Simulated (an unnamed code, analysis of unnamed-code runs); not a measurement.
Entries from a set of simulations; values are calculated unless marked as measured.

**K2FeF5 (C2/m): a line between two Fe sites for an added electron**

The cell holds 64 atoms: 16 K, 8 Fe and 40 F. Its edges and angles: a = 9.290 Å, b = 11.530 Å, c = 14.215 Å, α = 40.6°, β = 95.0°, γ = 85.4°. It derives from K2FeF5 (space group C2/m). Nearest the centre at fractional (0.500, 0.000, 0.750): F28 at 0.11 Å, Fe18 at 2.05 Å, Fe24 at 2.05 Å, F40 at 2.68 Å, F43 at 2.69 Å, F45 at 2.71 Å, F34 at 2.72 Å, F52 at 2.76 Å. The cell carries charge −1.

- method: plane-wave PAW DFT, PBEsol+U; relaxation of all atoms of a supercell at fixed charge in a uniform background; PAW set soft_1 (and 3 further levels or steps)
- program: the unnamed code and analysis of the unnamed code runs 0.2.0
- settings of one run: cutoff 420 eV, 1×1×1 k-mesh, smearing width 0.01 eV, sites (17, 23), host order ferromagnetic, high spin, PAW set soft 1, cell from the host's, relaxed in a run of its own, Hubbard terms Fe d U_eff 4 eV
- cost: 14 runs, 16 min in all on 4 threads of Arm Neoverse V2, shared host (the runs of this entry)
- notes: The cell carries charge −1 in a uniform background. The run is spin-polarised, with a total moment of 39.00 μB a cell (absolute 39.14). One k-point samples the zone, so gaps and level spacings can miss the band edges. A straight line need not be the lowest path, so the true barrier at this U can be lower, or higher if the ends can still break their symmetry. The magnetic order was assumed and need not be the ground state. The total moment is locked, so a carrier of the other spin direction was not tried. Limits: sampling at the zone centre alone can move energies of charged and open-shell states by tenths of an eV or more in cells of this size; gap and trapping depend on the U chosen (Fe d 4.0 eV).
- barrier forward: 0.07 eV
- barrier backward: 0.07 eV
- distance of the two sites without the carrier: 4.06 Å
- carrier at the midpoint: shared

On this line the electron must cross 0.07 eV to hop 4.06 Å; both ends have the same energy within 0.005 eV. At the midpoint the lowest state found shares the carrier between both sites, and no finished start kept it on one. That fits an adiabatic hop but does not prove it, since self-interaction left by this U favours sharing too.

[Hosts, paths, dates, database ids (printed as entryN), source tags and the programs' standing remarks are cut or masked in the printed files.]
